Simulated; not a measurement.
# CaB6 (Pm-3m): heat capacity C_V against temperature, fitted and tested on a withheld row

The database entry behind the starting cell differs from later determinations by our own check (0.1 to 0.3 % short, old inner coordinate), so it need not match the best structure at ambient conditions.

System: CaB6 (Pm-3m), 1 Ca and 6 B in the cell. Cell as run: a = 4.127, b = 4.127, c = 4.127 Å, angles 90.0, 90.0, 90.0°, 7 atoms. From the study “CaB6 (Pm-3m): phonons and vibrational spectra”.

Method: DFT PBEsol, scalar-relativistic, plane waves, PAW; PAW set soft_1. Settings shared by all rows: cutoff 420 eV, 8×8×8 k-mesh, 2×2×2 q-mesh, Gaussian occupations, smearing width 0.01 eV, PAW set soft 1. The program's warnings: eigensolver not converged, phonon interpolation lacks dipole term and phonon interpolation lacks quadrupole term. Without the field, the optical modes at Γ span 119 to 1303 cm⁻¹. The q mesh stands for a supercell only 8.3 Å across, so branches between the solved wavevectors are rough. A phonon run warned that its eigensolver left some bands unconverged in a pass. These are harmonic frequencies at zero temperature: anharmonic shifts, linewidths and thermal expansion are left out.

Harmonic thermodynamic functions per atom, from the density of states. Interpolated from a 2×2×2 q mesh, rough between the solved points.

The table, with one value held back:

```
temperature (K)  heat capacity C_V (J/mol-atom/K)
              0                              0.00
             50                              1.78
            100                              4.46
            200                              9.26
            300                             13.50
            400                             16.62
            500                             18.78
            600                             20.26
            700                             21.30
            800                                 ?
            900                             22.59
           1000                             22.99
```

Q: Choose a law, fit it, and give the withheld heat capacity C_V (temperature = 800 K).

**Law.** At high temperature the harmonic heat capacity approaches 3R as C_V = 3R (1 − Θ²/20T²), a straight line in 1/T², with Θ the second-moment Debye temperature. Only rows above 0.85 × 3R are used. In symbols, C_V = c0 + c1 (10⁴/T²), with heat capacity C_V in J/mol-atom/K.

**Fit.** Least squares on 3 rows: the means are 0.0142513 for 10⁴/T² and 22.2933 for the value; the sums about the means are Sxx = 5.9609e-5 and Sxy = -0.00964263. So c1 = Sxy/Sxx = -161.766 and c0 = 22.2933 − c1 × 0.0142513 = 24.5987.

```
temperature (K)    10⁴/T²  computed     fit  computed − fit
            700  0.020408     21.30  21.297           0.003
            900  0.012346     22.59  22.602          -0.012
           1000      0.01     22.99  22.981           0.009
```

The intercept, 24.6, stands against 3R = 24.94 J/(mol K). From the slope, Θ = √(−20 × 10⁴ c1 / c0) = 1150 K. The 1/T⁴ term that the line leaves out flattens the slope, so this Θ is somewhat low.

**Prediction.** At temperature = 800 K, 10⁴/T² = 0.015625, so the law predicts 22.071 J/mol-atom/K. The computed value is 22.04 J/mol-atom/K, 0.031 below the prediction (0.1 % of it). The row lies between fitted rows, so this is an interpolation.

Run time: 2.5 min on 4 threads of Intel Xeon at 2.50GHz (Skylake/Cascade Lake), shared host (DFPT phonons, PBEsol, CaB6, 7 atoms, k-mesh 8×8×8, cutoff 420 eV, q-mesh 2×2×2).

[Logs are printed without paths, hosts, clocks, repeated set-up lines and the standing remarks that a program may print on its own settings, such as how far it seeks lower states.]

[Hosts, paths, dates, database ids (printed as entryN), source tags and the programs' standing remarks are cut or masked in the printed files.]
